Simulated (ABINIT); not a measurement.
# TePb (Fm-3m): G0W0 in ABINIT against the k mesh

How does the gap of TePb (Fm-3m) converge in the k mesh?

Calculated with ABINIT 10.8.3; PBE and many-body steps on it, plane waves.

## 1. The starting structure

The structure is cubic, space group Fm-3m (No. 225). Conventional cell: a = 6.462 Å, b = 6.462 Å, c = 6.462 Å, α = 90.00°, β = 90.00°, γ = 90.00°. Te has 6 Pb at 3.23 Å nearest. Nearest to Pb lie 6 Te at 3.23 Å. Farther neighbours and most contacts between anions are not listed.

The cell and positions come from the Crystallography Open Database and are kept as given unless a step says otherwise. Spin-orbit coupling is left out unless a step names it.

## 2. Empty states on the mesh, 4×4×4 mesh, 456 bands

This step: ABINIT 10.8.3; DFT, PBE, plane waves, norm-conserving pseudopotentials.

The sums over transitions need many empty states on a uniform mesh; this step solves for them.

Contents of run.abi:

```
acell 3*1.0 Angstrom
rprim 
  -0.000000000000 3.231000000000 3.231000000000
  3.231000000000 0.000000000000 3.231000000000
  3.231000000000 3.231000000000 0.000000000000
ntypat 2
znucl 52 82
natom 2
typat 1 2
xred 
  0.500000000000 0.500000000000 0.500000000000
  0.000000000000 0.000000000000 0.000000000000
pp_dirpath "pseudos"
pseudos "Te.upf, Pb.upf"
ecut 34
ngkpt 4 4 4
nshiftk 1
shiftk 0 0 0
kptopt 1
chksymbreak 0
irdden 1
istwfk *1
nband 456
prtvol 0
optdriver 6
gwr_task "HDIAGO"
paral_kgb 0
occopt 1
indata_prefix "in"
outdata_prefix "out"
tmpdata_prefix "tmp"
```

Run with:

```bash
$ OMP_NUM_THREADS=1 mpirun -n 8 abinit run.abi > log
```

Log:

```text
.Version 10.8.3 of ABINIT. v10.8.2 released Aug 2026.

 Symmetries : space group Fm -3 m (#225); Bravais cF (face-center cubic)
[... echo of the input left out ...]
== DATASET  1 ==================================================================
-   mpi_nproc: 8, omp_nthreads: 1 (-1 if OMP is not activated)

--- !DatasetInfo
iteration_state: {dtset: 1, }
dimensions: {natom: 2, nkpt: 8, mband: 456, nsppol: 1, nspinor: 1, nspden: 1, mpw: 4338, }
cutoff_energies: {ecut:  34.0, pawecutdg:  -1.0, }
[...]
Direct band gap semiconductor
 Fundamental gap:     0.736 (eV)
   VBM:     4.179 (eV) at k: [ 5.0000E-01,  0.0000E+00,  0.0000E+00]
   CBM:     4.915 (eV) at k: [ 5.0000E-01,  0.0000E+00,  0.0000E+00]
 Direct gap:         0.736 (eV) at k: [ 5.0000E-01,  0.0000E+00,  0.0000E+00]

== END DATASET(S) ==============================================================
================================================================================

 -outvars: echo values of variables after computation  --------
           etotal      0.0000000000E+00
            nband         456
             nkpt           8
          spgroup         225
 [... the other variables as echoed above ...]

 Calculation completed.
```

Run time: 64 s. Hardware: 8 MPI ranks of Intel Xeon Platinum 8488C (Sapphire Rapids), shared host; peak memory 8.6 GiB; 8.5 min of CPU time.

Numbers from this step:

| Item | Value |
| --- | --- |
| gap | 0.7358 eV |
| k of the valence top | 0.5, 0, 0 |
| k of the conduction bottom | 0.5, 0, 0 |
| least direct gap | 0.7358 eV |
| k points computed | 8 |
| lowest point of the top converged band, above the valence top | 186.3268 eV |

On this mesh the gap is 0.736 eV.

The density comes from a self-consistent run that is not shown.

## 3. Empty states on the mesh, 2×2×2 mesh, 132 bands

Changes to run.abi since step 2:

```diff
@@ -15,3 +15,3 @@
 ecut 34
-ngkpt 4 4 4
+ngkpt 2 2 2
 nshiftk 1
@@ -22,3 +22,3 @@
 istwfk *1
-nband 456
+nband 132
 prtvol 0
```

Log:

```text
[banner, memory and clock lines left out]
.Version 10.8.3 of ABINIT. v10.8.2 released Aug 2026.

 Symmetries : space group Fm -3 m (#225); Bravais cF (face-center cubic)
[... echo of the input left out ...]
== DATASET  1 ==================================================================
-   mpi_nproc: 8, omp_nthreads: 1 (-1 if OMP is not activated)

--- !DatasetInfo
iteration_state: {dtset: 1, }
dimensions: {natom: 2, nkpt: 3, mband: 132, nsppol: 1, nspinor: 1, nspden: 1, mpw: 4338, }
cutoff_energies: {ecut:  34.0, pawecutdg:  -1.0, }
[...]
Integrated=    3.0000E+01

 === KS gaps after direct diagonalization ===
 Direct band gap semiconductor
 Fundamental gap:     0.736 (eV)
   VBM:     4.179 (eV) at k: [ 5.0000E-01,  0.0000E+00,  0.0000E+00]
   CBM:     4.915 (eV) at k: [ 5.0000E-01,  0.0000E+00,  0.0000E+00]
 Direct gap:         0.736 (eV) at k: [ 5.0000E-01,  0.0000E+00,  0.0000E+00]

== END DATASET(S) ==============================================================

 -outvars: echo values of variables after computation  --------
           etotal      0.0000000000E+00
            nband         132
             nkpt           3
          spgroup         225
 [... the other variables as echoed above ...]

 Calculation completed.
```

The job ended after 24 s (8 MPI ranks; peak memory 6 GiB; 3.2 min of CPU time).

This step gave:

```
gap                                                           : 0.7358 eV
k of the valence top                                          : 0.5, 0, 0
k of the conduction bottom                                    : 0.5, 0, 0
least direct gap                                              : 0.7358 eV
k points computed                                             : 3
lowest point of the top converged band, above the valence top : 71.5581 eV
```

On this mesh the gap is 0.736 eV.

## 4. Empty states on the mesh, 6×6×6 mesh, 132 bands

Changes to run.abi since step 3:

```diff
@@ -15,3 +15,3 @@
 ecut 34
-ngkpt 2 2 2
+ngkpt 6 6 6
 nshiftk 1
```

Log:

```text
[banner, memory and clock lines left out]
.Version 10.8.3 of ABINIT. v10.8.2 released Aug 2026.

 Symmetries : space group Fm -3 m (#225); Bravais cF (face-center cubic)
[... echo of the input left out ...]
== DATASET  1 ==================================================================
-   mpi_nproc: 8, omp_nthreads: 1 (-1 if OMP is not activated)

--- !DatasetInfo
iteration_state: {dtset: 1, }
dimensions: {natom: 2, nkpt: 16, mband: 132, nsppol: 1, nspinor: 1, nspden: 1, mpw: 4338, }
cutoff_energies: {ecut:  34.0, pawecutdg:  -1.0, }
[...]
Integrated=    3.0000E+01

 === KS gaps after direct diagonalization ===
 Direct band gap semiconductor
 Fundamental gap:     0.736 (eV)
   VBM:     4.179 (eV) at k: [ 5.0000E-01,  0.0000E+00,  0.0000E+00]
   CBM:     4.915 (eV) at k: [ 5.0000E-01,  0.0000E+00,  0.0000E+00]
 Direct gap:         0.736 (eV) at k: [ 5.0000E-01,  0.0000E+00,  0.0000E+00]

== END DATASET(S) ==============================================================

 -outvars: echo values of variables after computation  --------
           etotal      0.0000000000E+00
            nband         132
             nkpt          16
          spgroup         225
 [... the other variables as echoed above ...]

 Calculation completed.
```

Wall time 92 s (8 MPI ranks); peak memory 8.5 GiB; 12 min of CPU time.

This step gave:

```yaml
gap: 0.7358 eV
k_of_the_valence_top: 0.5, 0, 0
k_of_the_conduction_bottom: 0.5, 0, 0
least_direct_gap: 0.7358 eV
k_points_computed: 16
lowest_point_of_the_top_converged_band_above_the_valence_top: 71.3560 eV
```

On this mesh the gap is 0.736 eV.

## 5. Empty states on the mesh, 8×8×8 mesh, 132 bands

Changes to run.abi since step 4:

```diff
@@ -15,3 +15,3 @@
 ecut 34
-ngkpt 6 6 6
+ngkpt 8 8 8
 nshiftk 1
```

Log:

```text
[banner, memory and clock lines left out]
.Version 10.8.3 of ABINIT. v10.8.2 released Aug 2026.

 Symmetries : space group Fm -3 m (#225); Bravais cF (face-center cubic)
[... echo of the input left out ...]
== DATASET  1 ==================================================================
-   mpi_nproc: 8, omp_nthreads: 1 (-1 if OMP is not activated)

--- !DatasetInfo
iteration_state: {dtset: 1, }
dimensions: {natom: 2, nkpt: 29, mband: 132, nsppol: 1, nspinor: 1, nspden: 1, mpw: 4338, }
cutoff_energies: {ecut:  34.0, pawecutdg:  -1.0, }
[...]
Integrated=    3.0000E+01

 === KS gaps after direct diagonalization ===
 Direct band gap semiconductor
 Fundamental gap:     0.736 (eV)
   VBM:     4.179 (eV) at k: [ 5.0000E-01,  0.0000E+00,  0.0000E+00]
   CBM:     4.915 (eV) at k: [ 5.0000E-01,  0.0000E+00,  0.0000E+00]
 Direct gap:         0.736 (eV) at k: [ 5.0000E-01,  0.0000E+00,  0.0000E+00]

== END DATASET(S) ==============================================================

 -outvars: echo values of variables after computation  --------
           etotal      0.0000000000E+00
            nband         132
             nkpt          29
          spgroup         225
 [... the other variables as echoed above ...]

 Calculation completed.
```

Elapsed: 3.3 min, on 8 MPI ranks; peak memory 8.5 GiB.

Numbers from this step:

```
gap                                                           : 0.7358 eV
k of the valence top                                          : 0.5, 0, 0
k of the conduction bottom                                    : 0.5, 0, 0
least direct gap                                              : 0.7358 eV
k points computed                                             : 29
lowest point of the top converged band, above the valence top : 71.1638 eV
```

On this mesh the gap is 0.736 eV.

## 6. Screening, 2×2×2 mesh, 124 bands, screening to 163.3 eV

The RPA dielectric matrix is built and inverted for each q.

This step: RPA screening on PBE, plane waves, norm-conserving pseudopotentials.

Changes to run.abi since step 5:

```diff
@@ -15,3 +15,3 @@
 ecut 34
-ngkpt 8 8 8
+ngkpt 2 2 2
 nshiftk 1
@@ -20,10 +20,11 @@
 chksymbreak 0
-irdden 1
 istwfk *1
-nband 132
-prtvol 0
-optdriver 6
-gwr_task "HDIAGO"
-paral_kgb 0
 occopt 1
+irdwfk 1
+optdriver 3
+nband 124
+ecuteps 6
+inclvkb 2
+awtr 1
+symchi 1
 indata_prefix "in"
```

Log:

```text
.Version 10.8.3 of ABINIT. v10.8.2 released Aug 2026.

 Symmetries : space group Fm -3 m (#225); Bravais cF (face-center cubic)
[... echo of the input left out ...]
== DATASET  1 ==================================================================
-   mpi_nproc: 8, omp_nthreads: 1 (-1 if OMP is not activated)

--- !DatasetInfo
iteration_state: {dtset: 1, }
dimensions: {natom: 2, nkpt: 3, mband: 124, nsppol: 1, nspinor: 1, nspden: 1, mpw: 4338, }
cutoff_energies: {ecut:  34.0, pawecutdg:  -1.0, }
electrons: {nelect:   3.00000000E+01, charge:   0.00000000E+00, occopt:   1.00000000E+00, tsmear:   1.00000000E-02, }

 SCREENING: Calculation of the susceptibility and dielectric matrices

 Based on a program developped by R.W. Godby, V. Olevano, G. Onida, and L. Reining.
 Incorporated in ABINIT by V. Olevano, G.-M. Rignanese, and M. Torrent.
.Using double precision arithmetic ; gwpc =  8

[... cell and pseudopotentials left out ...]
--------------------------------------------------------------------------------

 ==== K-mesh for the wavefunctions ====
 Number of points in the irreducible wedge :     3
[... list of points left out ...]
 Together with 48 symmetry operations and time-reversal symmetry
 yields     8 points in the full Brillouin Zone.

 ==== Q-mesh for the screening function ====
 Number of points in the irreducible wedge :     3
[... list of points left out ...]
 Together with 48 symmetry operations and time-reversal symmetry
 yields     8 points in the full Brillouin Zone.

 setmesh: FFT mesh size selected  =    36x   36x   36
          total number of points  =        46656

 vcoul_init : cutoff-mode = AUXILIARY_FUNCTION
 q-points for optical limit:   1
     1)      0.000010    0.000020    0.000030

- screening: taking advantage of time-reversal symmetry
- Maximum band index for partially occupied states nbvw = 15
- Remaining bands to be divided among processors   nbcw = 109
- Number of bands treated by each node ~13

 Number of electrons calculated from density =   30.0000; Expected =   30.0000
 average of density, n =  0.065900
 r_s =    1.5358
 omega_plasma =   24.7627 [eV]

 calculating chi0 at frequencies [eV] :
  1    0.000000E+00    0.000000E+00
  2    0.000000E+00    2.476267E+01

--------------------------------------------------------------------------------
  q-point number  1        q = ( 0.000000, 0.000000, 0.000000) [r.l.u.]
--------------------------------------------------------------------------------
[... chi0 elements left out ...]
 For q-point:  0.000010 0.000020 0.000030
  dielectric constant = 189.2974
  dielectric constant without local fields = 221.4205

  Average fulfillment of the sum rule on Im[epsilon] for q-point    1 :     86.16  [%]
[... wings left out ...]
  q-point number  2        q = ( 0.500000, 0.000000, 0.000000) [r.l.u.]
--------------------------------------------------------------------------------
[... chi0 elements left out ...]
  Average fulfillment of the sum rule on Im[epsilon] for q-point    2 :    101.35  [%]

 [... 1 further q-points ...]
```

Wall time 5.6 s (8 MPI ranks); peak memory 1 GiB; 43 s of CPU time.

Numbers from this step:

- ε∞ with local fields, on this mesh, along the program's q direction: 189.3
- the same without local fields: 221.4
- plasma frequency: 24.76 eV
- plane waves in the screening matrix: 331

Local fields lower ε∞ by 15 %. The value itself is an artefact of the mesh, where one narrow direct gap carries too much weight.

## 7. 2×2×2

This step: G0W0 on PBE, plane waves, norm-conserving pseudopotentials.

Changes to run.abi since step 6:

```diff
@@ -23,8 +23,17 @@
 irdwfk 1
-optdriver 3
+optdriver 4
 nband 124
+gwcalctyp 0
+ecutsigx 34
+symsigma 1
+nkptgw 2
+kptgw 
+  0.5000000000 0.0000000000 0.0000000000
+  0.0000000000 0.0000000000 0.0000000000
+bdgw 
+  13 18
+  13 18
 ecuteps 6
-inclvkb 2
-awtr 1
-symchi 1
+irdscr 1
+ppmodel 1
 indata_prefix "in"
```

Log:

```text
.Version 10.8.3 of ABINIT. v10.8.2 released Aug 2026.

 Symmetries : space group Fm -3 m (#225); Bravais cF (face-center cubic)
[... echo of the input left out ...]
== DATASET  1 ==================================================================
-   mpi_nproc: 8, omp_nthreads: 1 (-1 if OMP is not activated)

--- !DatasetInfo
iteration_state: {dtset: 1, }
dimensions: {natom: 2, nkpt: 3, mband: 124, nsppol: 1, nspinor: 1, nspden: 1, mpw: 4338, }
cutoff_energies: {ecut:  34.0, pawecutdg:  -1.0, }
electrons: {nelect:   3.00000000E+01, charge:   0.00000000E+00, occopt:   1.00000000E+00, tsmear:   1.00000000E-02, }

 SIGMA: Calculation of the GW corrections

 Based on a program developped by R.W. Godby, V. Olevano, G. Onida, and L. Reining.
 Incorporated in ABINIT by V. Olevano, G.-M. Rignanese, and M. Torrent.
.Using double precision arithmetic ; gwpc =  8

[... cell and pseudopotentials left out ...]
--------------------------------------------------------------------------------

 ==== K-mesh for the wavefunctions ====
 Number of points in the irreducible wedge :     3
[... list of points left out ...]
 Together with 48 symmetry operations and time-reversal symmetry
 yields     8 points in the full Brillouin Zone.

 ==== Q-mesh for screening function ====
 Number of points in the irreducible wedge :     3
[... list of points left out ...]
 Together with 48 symmetry operations and time-reversal symmetry
 yields     8 points in the full Brillouin Zone.

 vcoul_init : cutoff-mode = AUXILIARY_FUNCTION
 q-points for optical limit:   1
     1)      0.000010    0.000020    0.000030
 setmesh: FFT mesh size selected  =    45x   45x   45
          total number of points  =        91125

 Number of electrons calculated from density =   30.0000; Expected =   30.0000
 average of density, n =  0.065900
 r_s =    1.5358
 omega_plasma =   24.7627 [eV]

 === KS Band Gaps ===
  >>>> For spin  1
   Minimum direct gap =   0.7358 [eV], located at k-point      :   0.5000  0.0000  0.0000
   Fundamental gap    =   0.7358 [eV], Top of valence bands at :   0.5000  0.0000  0.0000
                                       Bottom of conduction at :   0.5000  0.0000  0.0000
 SIGMA fundamental parameters:
 PLASMON POLE MODEL  1
 number of plane-waves for SigmaX                 4285
 number of plane-waves for SigmaC and W            331
 number of plane-waves for wavefunctions          4285
 number of bands                                   124
 number of independent spin polarizations            1
 number of spinorial components                      1
 number of k-points in IBZ                           3
 number of q-points in IBZ                           3
 number of symmetry operations                      48
 number of k-points in BZ                            8
 number of q-points in BZ                            8
 number of frequencies for dSigma/dE                 9
 frequency step for dSigma/dE [eV]                0.25
 number of omega for Sigma on real axis              0
 max omega for Sigma on real axis  [eV]           0.00
 zcut for avoiding poles [eV]                     0.10

 EPSILON^-1 parameters (SCR file):
 dimension of the eps^-1 matrix on file            331
 dimension of the eps^-1 matrix used               331
 number of plane-waves for wavefunctions          4285
 number of bands                                   124
 number of q-points in IBZ                           3
 number of frequencies                               2
 number of real frequencies                          1
 number of imag frequencies                          1

 matrix elements of self-energy operator (all in [eV])

 Perturbative Calculation

--- !SelfEnergy_ee
iteration_state: {dtset: 1, }
kpoint     : [   0.500,    0.000,    0.000, ]
spin       : 1
KS_gap     :    0.736
QP_gap     :    1.256
Delta_QP_KS:    0.521
data: !SigmaeeData |
     Band     E0 <VxcDFT>   SigX SigC(E0)      Z dSigC/dE  Sig(E)    E-E0       E
       13   3.289 -11.940 -14.711   2.007   0.812  -0.232 -12.560  -0.620   2.669
       14   3.289 -11.940 -14.711   2.007   0.812  -0.232 -12.560  -0.620   2.669
       15   4.179 -12.222 -14.168   1.258   0.818  -0.222 -12.785  -0.563   3.616
       16   4.915  -9.596  -6.132  -3.514   0.828  -0.208  -9.638  -0.042   4.873
       17   5.451  -9.863  -6.528  -3.321   0.825  -0.212  -9.851   0.012   5.462
       18   5.451  -9.863  -6.528  -3.321   0.825  -0.212  -9.851   0.012   5.462

--- !SelfEnergy_ee
iteration_state: {dtset: 1, }
kpoint     : [   0.000,    0.000,    0.000, ]
spin       : 1
KS_gap     :    5.441
QP_gap     :    5.923
Delta_QP_KS:    0.482
data: !SigmaeeData |
     Band     E0 <VxcDFT>   SigX SigC(E0)      Z dSigC/dE  Sig(E)    E-E0       E
[...]
16   8.279 -10.669  -6.948  -3.958   0.810  -0.235 -10.861  -0.192   8.088
       17   8.279 -10.669  -6.948  -3.958   0.810  -0.235 -10.861  -0.192   8.088
       18   8.279 -10.669  -6.948  -3.958   0.810  -0.235 -10.861  -0.192   8.088

== END DATASET(S) ==============================================================
================================================================================

 -outvars: echo values of variables after computation  --------
           etotal      0.0000000000E+00
            nband         124
             nkpt           3
          spgroup         225
 [... the other variables as echoed above ...]

 Calculation completed.
```

Elapsed: 6.5 s, on 8 MPI ranks; peak memory 1.4 GiB.

This step gave:

- G0W0 gap on the points computed: 1.257 eV
- starting gap on the mesh: 0.7358 eV
- k of the valence top: 0.5, 0, 0
- k of the conduction bottom: 0.5, 0, 0
- Z at the valence top: 0.818
- Z at the conduction bottom: 0.828
- least direct G0W0 gap on the computed points: 1.257 eV

[end of part 1 of 2]

[Paths, hosts, dates, memory and timing lines, banners, echoed tables and standing remarks are left out of the program output.]

[Logs are printed without paths, hosts, clocks, repeated set-up lines and the standing remarks that a program may print on its own settings, such as how far it seeks lower states.]

[Runs of the session that timed out or met a known fault of the program may be left out.]

[Hosts, paths, dates, database ids (printed as entryN), source tags and the programs' standing remarks are cut or masked in the printed files.]

[G0W0 gaps are taken among the corrected bands and points alone; a level outside them can change the order at an edge.]

[Where the unnamed code stands beside ABINIT at settings called matched, ABINIT's density can come from a denser mesh and the files from another edition; pairs whose starting gaps differed by over 0.03 eV were left out, so agreement reads better than it is.]
